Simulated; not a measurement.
# GaP (F-43m): the host for defect calculations

Aim: the runs on the perfect crystal GaP (F-43m) that a defect calculation needs first.

Calculated with an electronic-structure code; plane-wave PAW DFT, r2SCAN; relaxation of the host's cell and atoms; PAW set soft_1, in the first sound run; inputs show where later runs differ.

## 1. The structure

The structure is cubic, space group F-43m (No. 216). The conventional cell has a = 5.452 Å, b = 5.452 Å, c = 5.452 Å, α = 90.00°, β = 90.00°, γ = 90.00°. Nearest to Ga lie 4 P at 2.36 Å. Nearest to P lie 4 Ga at 2.36 Å. Farther neighbours are not listed.

## 2. Host cell relaxation

Lattice and positions are set free, within the symmetry that the program keeps.

Contents of cell/input.yaml:

```yaml
crystal:
  lattice:
    - [0.0, 2.7258125, 2.7258125]
    - [2.7258125, 0.0, 2.7258125]
    - [2.7258125, 2.7258125, 0.0]
  atoms:
    - { symbol: Ga, position: [0.0, 0.0, 0.0] }
    - { symbol: P, position: [0.75, 0.75, 0.75] }
basis:
  ecutwfc: 500
  xc_grid: 2
hamiltonian:
  xc: r2scan
  pseudopotentials: { kind: paw, paw: { folder: soft_1 } }
kpoints:
  mp_grid: { grid: [9, 9, 9] }
scf:
  occupations: { method: fixed }
  max_iter: 100
relax:
  f_tol: 0.005
  max_steps: 60
  cell: {}
output:
  forces: true
  stress: true
checkpoint:
  write: "../cell.run"
  compress: false
  write_wavefunctions: false
  write_every: 100000
```

On the command line:

```
$ dft run input.yaml --threads 32 --pin off --max-ram 84787MiB --backend cuda --events-out ev --progress --plain --runs-dir out --max-vram 78GiB
```

Numbers of over 12 decimals in the logs are rounded to 6 here.

Log:

```text
[... repeated set-up lines and file paths are left out, and long positions are rounded to six places ...]
Engine: dft, aarch64-unknown-linux-gnu
Pseudopotentials: kind: paw
Pseudopotential: Ga, paw, valence charge 13, recommended cutoff 500 eV (meta_gga), soft_1/Ga.paw
Pseudopotential: P, paw, valence charge 5, recommended cutoff 500 eV (meta_gga), soft_1/P.paw
Functional definition: r2SCAN
  parameter k0 = 0.174
  parameter k1 = 0.065
  parameter a1 = 4.9479
  exchange = r2scan_x(k0 = k0, k1 = k1, a1 = a1)
  correlation = r2scan_c
device memory: the entry about to start is reckoned to put 1.1 GiB on a device that reports 177.7 GiB free (of which the cap on the GPU budget leaves the run 78.0 GiB)
GPU FFT provider: cuFFT
GPU libraries: cuBLAS 13.8.1, cuFFT 12.4.0, cuSOLVER 12.3.2
GPU matrix products: emulated (plane waves: as basis.precision tells), large ones in fixed point in workspaces of 1.00 GiB
Crystal: 2 atoms, lattice volume = 40.506 Å³
Basis set: ecut = 500 eV, 965 PW (Γ), exchange–correlation on 60×60×60 points (8 copies of the dense FFT grid, shifted against one another)
Bands: 13, of which v1, the nominal top of the filled ones, is band 9 counted from 1 (8 counted from 0)
Symmetry: 24 space group operations
Space group: F-43m (ITA 216), of the structure as read, at distance tolerance 3.4e-5 Å
k-points: 35 of 729 (time reversal used)
Non-local potential: Ga, projectors of the file, l = 0: 2, l = 1: 2, l = 2: 3, l = 3: 1
Non-local potential: P, projectors of the file, l = 0: 2, l = 1: 2, l = 2: 1
PAW form: soft (Blöchl's): semilocal exchange-correlation on the pseudo side does not see the compensation charge
PAW frozen core: Ga, regenerated for the run's functional (the file was generated under x = pbe(κ = 0.804, μ = 0.219515), c = pbe(β = 0.066725))
PAW frozen core: P, regenerated for the run's functional (the file was generated under x = pbe(κ = 0.804, μ = 0.219515), c = pbe(β = 0.066725))
PAW one-centre angular grid: Ga, 590 points (default); XC on 160 Gauss nodes
PAW one-centre angular grid: P, 302 points (default); XC on 160 Gauss nodes
Initial density: superposition of atomic densities (chi_scale 0.1, normalization cell, long waves kept (reshape's long-wave potential 0.00 eV rms))
Initial wavefunctions: pseudopotential atomic-orbital guess
GPU buffer pool allocated for 27000 grid points (all kernels)
GPU transforms: local potential and band sums: pruned to the plane-wave sphere, on 30×30×30
Functional: x = r2scan, c = r2scan; τ floored in thin density (d = 2e-4 eV/Å³)
SCF iter   1: F=—  HF=-4550.487017 eV  |Δ(HF+E_count)|=         —  Δρ=5.00e-2  dr2=6.68e-1  dr2_τ=1.70e-2  Hψ=2442
preconditioner: auto → none  [insulator: Δε(μ)=2.106 eV  Ē_g=16.230 eV  n_scr=14 (ndim 8)  ℏωp=24.8 eV  f_vac=0.000  ε∞_Penn≈3.3]
SCF iter   2: F=—  HF=-4550.468017 eV  |Δ(HF+E_count)|=   1.90e-2  Δρ=2.32e-2  dr2=1.07e-1  dr2_τ=8.48e-4  Hψ=844
SCF iter   3: F=—  HF=-4550.491845 eV  |Δ(HF+E_count)|=   2.38e-2  Δρ=5.32e-3  dr2=8.04e-3  dr2_τ=4.21e-4  Hψ=537
SCF iter   4: F=—  HF=-4550.491161 eV  |Δ(HF+E_count)|=   6.84e-4  Δρ=8.18e-4  dr2=1.40e-4  dr2_τ=1.82e-6  Hψ=659
SCF iter   5: F=—  HF=-4550.491098 eV  |Δ(HF+E_count)|=   6.26e-5  Δρ=1.88e-4  dr2=1.48e-5  dr2_τ=2.49e-7  Hψ=846
SCF iter   6: F=—  HF=-4550.491118 eV  |Δ(HF+E_count)|=   2.00e-5  Δρ=7.10e-5  dr2=2.52e-6  dr2_τ=1.21e-8  Hψ=763
SCF iter   7: F=-4550.491117 eV  HF=-4550.491117 eV  |Δ(HF+E_count)|=   8.38e-7  Δρ=1.23e-5  dr2=9.19e-8  dr2_τ=3.05e-10  Hψ=2129
SCF 1 converged in 7 iterations: F = -4550.491117 eV  dr2 = 9.19e-8
  greatest PAW one-centre occupation: 0.993 electrons in one spin orbital (limit 2), on the Ga atom at site 0 (counted from 0), in its partial waves of l = 2
relax step   1: F+E_penalty+E_count = -4550.49111727 eV  Δ(F+E_penalty+E_count) = +0.000e0 eV  max|allowed force component| = 1.295e-16 eV/Å  Δτ_max = 0.0000 Å  P = +0.006 GPa  Ω = 40.506 Å³  (7 SCF iters, dr2 threshold 1.00e-7 eV, accepted)
Initial density: handed on by an earlier stage of this run
Initial wavefunctions: pseudopotential atomic-orbital guess (no wavefunctions were taken with the density)
iter 1 solved again at ethr=1.41e-6 eV; its pass at ethr=3.10e-3 eV (dr2=2.55e-4 eV) is discarded
SCF iter   1: F=—  HF=-4550.491092 eV  |Δ(HF+E_count)|=         —  Δρ=1.19e-5  dr2=7.43e-8  dr2_τ=3.16e-10  Hψ=3638
eigensolver tolerance schedule: the retry pair's looser diagonalisation over-reported the residual by 3426.52 of it (diagonalisation noise at an unbounded share of the residual, at the tolerance the schedule requests for it); [...]
SCF iter   2: F=—  HF=-4550.491117 eV  |Δ(HF+E_count)|=   2.52e-5  Δρ=8.08e-6  dr2=9.52e-9  dr2_τ=3.52e-10  Hψ=1081
SCF iter   3: F=—  HF=-4550.491117 eV  |Δ(HF+E_count)|=  5.09e-11  Δρ=3.35e-6  dr2=1.77e-9  dr2_τ=4.58e-11  Hψ=649
SCF iter   4: F=—  HF=-4550.491117 eV  |Δ(HF+E_count)|=   2.26e-9  Δρ=1.16e-6  dr2=2.18e-10  dr2_τ=2.80e-12  Hψ=774
SCF iter   5: F=-4550.491117 eV  HF=-4550.491117 eV  |Δ(HF+E_count)|=  8.73e-11  Δρ=1.70e-7  dr2=4.49e-12  dr2_τ=9.94e-14  Hψ=3588
SCF 2 converged in 5 iterations: F = -4550.491117 eV  dr2 = 4.49e-12
relax step   2: F+E_penalty+E_count = -4550.49111736 eV  Δ(F+E_penalty+E_count) = -8.316e-8 eV  max|allowed force component| = 1.295e-16 eV/Å  Δτ_max = 0.0000 Å  P = +0.006 GPa  Ω = 40.506 Å³  stress off target by 6.22e-3 GPa  SCF on the basis re-selected at this cell (its energy is not comparable with the rows above)  (5 SCF iters)
basis re-selected at this cell: Δ(F+E_penalty+E_count) = -8.316e-8 eV, ΔP = +0.000 GPa vs the last step (what re-selecting the basis moved, of the pressure what is left beyond the Pulay correction that the steps carried, after the strain that the cell walked [...]
SCF converged after 5 iterations
Free energy (F): -4550.491117 eV
Harris-Foulkes:  -4550.491117 eV  (|F-HF|=1.82e-12)
Internal energy: -4550.491117 eV  (E = F + TS)
E sigma→0 (E₀):  -4550.491117 eV
Fermi energy:    6.875439 eV
--- Per-component energies (eV) ---
  E_band       = -67.879847
  E_kinetic    = 180.066707
  E_local      = -1678.140361  (includes V_loc(G=0)·N_el)
  E_nonlocal   = -59.009173
  E_hartree    = 1018.548268
  E_xc         = -125.718703
  E_vxc        = -123.117283  (∫ρ·V_xc dr)
  E_paw        = -2573.119914  (= ΣΔE_a)
  E_vpaw       = -430.670609  (= ΣTr[D̂ρ^β])
  E_aug_tail   = 0.000030  (compensation charges beyond the density's cutoff)
  E_vtau       = 5.894370  (kinetic-family band-sum trace: ∫τ·v_τ [+ j·A + Jᵃ·Aᵃ] dr)
  E_ewald      = -1312.374066
  E_core_change = -0.743908  (= ΣΔE_core)
  E_smearing   = -0.000000  (= −TS)
  E_closure    = -0.000000  (closes the sum)
  Σ components = -4550.491117   (vs F -4550.491117, Δ=0.00e0)
--- Forces (eV/Å), atoms counted from 1 ---
  atom   1  Ga     0.00000000    -0.00000000    -0.00000000
  atom   2  P      0.00000000     0.00000000     0.00000000
  max |Σ_I F_I| component: 3.33e-16 eV/Å
--- Stress (GPa, compression-positive) ---
        0.006220       0.000000      -0.000000
        0.000000       0.006220       0.000000
       -0.000000       0.000000       0.006220
  P = ⅓ Tr σ = 0.0062 GPa (0.062 kbar)
--- Band table (eV; the first three rows and the last of 35) ---
  k-point 0: bands = ["-8.0976", "-8.0976", "-8.0976", "-7.9858", [... 5 left out ...] "9.2367", "11.0498", "11.0498", "11.0498"]
  k-point 1: bands = ["-8.1109", "-8.0936", "-8.0936", "-7.9859", [... 5 left out ...] "9.7575", "11.3487", "11.3487", "11.5605"]
  [... further k-points left out ...]
--- Relaxed structure (1 steps of the walk, 1 accepted, 1 SCFs on fresh bases) ---
  F+E_penalty+E_count = -4550.49111736 eV   max|allowed force component| = 1.295e-16 eV/Å   (the final SCF, on the basis selected at the relaxed cell)
  cell:  # Å, volume = 40.5059 Å³
    - [0.0, 2.7258125, 2.7258125]
    - [2.7258125, 0.0, 2.7258125]
    - [2.7258125, 2.7258125, 0.0]
  atoms:
    - { symbol: Ga, position: [0.0, 0.0, 0.0] }
    - { symbol: P, position: [0.75, 0.75, 0.75] }
```

The job ended after 1.3 s (1 × NVIDIA GB200 with 32 threads of Arm Neoverse V2, shared host; peak memory 1.1 GiB; 3.9 s of CPU time).

Little changed from the start: no atom moved by 0.005 Å and no cell edge by 0.1 %.

Numbers from this step:

* pressure: 0.006220 GPa

## 3. Dielectric tensors of the host

The response to a uniform electric field gives the electronic dielectric tensor.

This step: plane-wave PAW DFPT, PBEsol; dielectric tensors, Born charges and zone-centre modes of the host; PAW set soft_1.

Contents of eps/input.yaml:

```yaml
crystal:
  lattice:
    - [0.0, 2.7258125, 2.7258125]
    - [2.7258125, 0.0, 2.7258125]
    - [2.7258125, 2.7258125, 0.0]
  atoms:
    - { symbol: Ga, position: [0.0, 0.0, 0.0] }
    - { symbol: P, position: [0.75, 0.75, 0.75] }
basis:
  ecutwfc: 420
hamiltonian:
  xc: pbesol
  pseudopotentials: { kind: paw, paw: { folder: soft_1 }, xc_functional: pbe }
kpoints:
  mp_grid: { grid: [8, 8, 8] }
scf:
  occupations: { method: fixed }
  max_iter: 100
phonons:
  method: dfpt
  dielectric: true
  rigid_motions: translations
```

Log:

```text
[...]
GPU FFT provider: cuFFT
GPU libraries: cuBLAS 13.8.1, cuFFT 12.4.0, cuSOLVER 12.3.2
[...]
Crystal: 2 atoms, lattice volume = 40.506 Å³
Basis set: ecut = 420 eV, 749 PW (Γ), exchange–correlation on 54×54×54 points (8 copies of the dense FFT grid, shifted against one another)
Bands: 13, of which v1, the nominal top of the filled ones, is band 9 counted from 1 (8 counted from 0)
Symmetry: 24 space group operations
k-points: 95 of 512 (irreducible under 4 space group operations, time reversal used)
[...]
GPU buffer pool allocated for 19683 grid points (all kernels)
[...]
SCF iter   1: F=—  HF=-4484.212438 eV  |Δ(HF+E_count)|=         —  Δρ=4.46e-2  dr2=6.19e-1  Hψ=6684
[...]
SCF iter   8: F=-4484.058270 eV  HF=-4484.058270 eV  |Δ(HF+E_count)|=   2.79e-9  Δρ=2.56e-7  dr2=1.70e-11  Hψ=11144
SCF 1 converged in 8 iterations: F = -4484.058270 eV  dr2 = 1.70e-11
[...]
the response reads at least the filled bands of the reference SCF and the lowest empty band at each k-point, and that SCF's band table does not vouch for those bands. The notice of the band table in this run's record says why
DFPT response loops at Γ: preconditioner auto → none (the input reference at scf.mixing.eps_inf says where Resta's filter doesn't serve); β = 0.50; Broyden in place of MSR1
── the response to a field inside a basis, on 10×10×10 k-points: an SCF that follows is theirs, and a resumed run solves both again ──
Bands: 10, of which v1, the nominal top of the filled ones, is band 9 counted from 1 (8 counted from 0)
k-points: 110
[...]
Eigensolver: Dense (110 Hₖ)
SCF iter   1: F=—  HF=-4484.060196 eV  |Δ(HF+E_count)|=         —  Δρ=1.60e-4  dr2=9.31e-6
[...]
SCF iter   4: F=-4484.060193 eV  HF=-4484.060193 eV  |Δ(HF+E_count)|=   6.38e-8  Δρ=7.84e-6  dr2=2.19e-8
SCF 1 converged in 4 iterations: F = -4484.060193 eV  dr2 = 2.19e-8
[...]
WARN: field response: ε∞ stands inside a basis, on 10×10×10 points; [...]
SCF converged after 8 iterations
Free energy (F): -4484.058270 eV
[...]
Internal energy: -4484.058270 eV  (E = F + TS)
E sigma→0 (E₀):  -4484.058270 eV
Fermi energy:    6.973867 eV
[...]
--- Band table (eV; the first three rows and the last of 95) ---
[...]
[... further k-points left out ...]
--- Phonons (Γ-DFPT): 2 representative perturbations + reference, on 95 of 512 k-points (Σ response iterations 12) ---
  k mesh reduced under 4 symmetry operations, with k and −k counted as one. Each operation leaves every solved perturbation unchanged. A smaller set is not considered because the run solves the response to a homogeneous field
  ASR residual: 2.452e-4 → 0.000e0 eV/Å²; symmetrization residual: 9.352e-7 eV/Å²
  ASR residual per site (eV/Å²): 2.45e-4 9.22e-5
  Γ frequencies (cm⁻¹): 0.00 0.00 0.00 354.06 354.06 354.06
  ε∞ (high-frequency dielectric tensor):
       10.681431     0.000000    -0.000000
        0.000000    10.681431     0.000000
       -0.000000     0.000000    10.681431
  ε⁰ (static dielectric tensor: ions relaxed, cell fixed):
       12.715333     0.000000     0.000000
        0.000000    12.715333     0.000000
        0.000000     0.000000    12.715333
  ε⁰ − ε∞ (ionic part):
        2.033902    -0.000000     0.000000
       -0.000000     2.033902    -0.000000
        0.000000    -0.000000     2.033902
  softest optical mode at Γ: 354.06 cm⁻¹; the repairs (sum rule, projections) moved no ω² at Γ by more than (1.00 cm⁻¹)²
  Born effective charges Z* (e; rows j = field, columns β = displacement):
    site 0:
         2.12159   -0.00000    0.00000
         0.00000    2.12159    0.00000
         0.00000    0.00000    2.12159
    site 1:
        -2.12159    0.00000   -0.00000
        -0.00000   -2.12159   -0.00000
        -0.00000   -0.00000   -2.12159
  Z* charge neutrality: 1.565e-4 e pre-enforcement
  solved inside a basis spanned on kpoints, on 10×10×10 k-points transformed towards the longest dipole: ε∞ is read to err by 2.9e-2, Z* by 1.4e-2 e (field_mesh: kpoints solves on kpoints); Z* is corrected for what the basis lacks
  optical modes at Γ without the LO–TO term, one row a degenerate level:
      ω (cm⁻¹)  modes    IR ((D/Å)²/amu)
        354.06      3            14.5262
  optical modes at Γ + LO–TO along q̂ = [1.0000, 0.0000, 0.0000]:
      ω (cm⁻¹)  modes    IR ((D/Å)²/amu)
        354.06      2             9.6842
        386.30      1             4.8421
  optical modes at Γ + LO–TO along q̂ = [0.0000, 1.0000, 0.0000]:
      ω (cm⁻¹)  modes    IR ((D/Å)²/amu)
        354.06      2             9.6842
        386.30      1             4.8421
  optical modes at Γ + LO–TO along q̂ = [0.0000, 0.0000, 1.0000]:
      ω (cm⁻¹)  modes    IR ((D/Å)²/amu)
        354.06      2             9.6842
        386.30      1             4.8421
```

Run time: 6.7 s. Hardware: 1 × NVIDIA GB200 with 32 threads; peak memory 1.4 GiB; 52 s of CPU time.

Electronic dielectric tensor:

```
10.68  0.00  0.00
 0.00 10.68  0.00
 0.00  0.00 10.68
```

Static dielectric tensor:

```
12.72  0.00  0.00
 0.00 12.72  0.00
 0.00  0.00 12.72
```

The electronic dielectric tensor is isotropic, 10.68. The static dielectric tensor is isotropic, 12.72.

## 4. Host on a dense mesh

This step: plane-wave PAW DFT, r2SCAN; single point of the defect-free host, a test of the k-point sampling; PAW set soft_1.

Contents of dense/input.yaml:

```yaml
crystal:
  lattice:
    - [0.0, 2.7258125, 2.7258125]
    - [2.7258125, 0.0, 2.7258125]
    - [2.7258125, 2.7258125, 0.0]
  atoms:
    - { symbol: Ga, position: [0.0, 0.0, 0.0] }
    - { symbol: P, position: [0.75, 0.75, 0.75] }
basis:
  ecutwfc: 500
  xc_grid: 2
hamiltonian:
  xc: r2scan
  pseudopotentials: { kind: paw, paw: { folder: soft_1 } }
kpoints:
  mp_grid: { grid: [9, 9, 9] }
scf:
  occupations: { method: fermi_dirac, width: 0.01 }
  max_iter: 100
  lower_state_search: "off"
checkpoint:
  write: "../dense.run"
  compress: false
  write_wavefunctions: false
  write_every: 100000
```

Log:

```text
[...]
GPU FFT provider: cuFFT
GPU libraries: cuBLAS 13.8.1, cuFFT 12.4.0, cuSOLVER 12.3.2
[...]
Crystal: 2 atoms, lattice volume = 40.506 Å³
Basis set: ecut = 500 eV, 965 PW (Γ), exchange–correlation on 60×60×60 points (8 copies of the dense FFT grid, shifted against one another)
Bands: 13, of which v1, the nominal top of the filled ones, is band 9 counted from 1 (8 counted from 0)
Symmetry: 24 space group operations
[...]
k-points: 35 of 729 (time reversal used)
[...]
GPU buffer pool allocated for 27000 grid points (all kernels)
[...]
SCF iter   1: F=-4550.404312 eV  HF=-4550.486929 eV  |Δ(HF+E_count)|=         —  Δρ=5.00e-2  dr2=6.68e-1  dr2_τ=1.70e-2  Hψ=3359
[...]
SCF iter   8: F=-4550.491117 eV  HF=-4550.491117 eV  |Δ(HF+E_count)|=   4.21e-8  Δρ=1.35e-6  dr2=1.19e-9  dr2_τ=5.69e-12  Hψ=1060
SCF 1 converged in 8 iterations: F = -4550.491117 eV  dr2 = 1.19e-9
[...]
SCF converged after 8 iterations
Free energy (F): -4550.491117 eV
[...]
Internal energy: -4550.491117 eV  (E = F + TS)
E sigma→0 (E₀):  -4550.491117 eV
Fermi energy:    7.798732 eV
[...]
```

Elapsed: 1.7 s, on 1 × NVIDIA GB200 with 32 threads; peak memory 0.95 GiB; 2.5 s of CPU time.

[end of part 1 of 2]

[Logs are printed without paths, hosts, clocks, repeated set-up lines and the standing remarks that a program may print on its own settings, such as how far it seeks lower states.]

[Hosts, paths, dates, database ids (printed as entryN), source tags and the programs' standing remarks are cut or masked in the printed files.]

[Runs of the host that timed out are not shown.]

[For some hosts the program warned that the k-mesh of the response run may be too coarse for force constants and the static dielectric constant; such warnings are not always shown.]
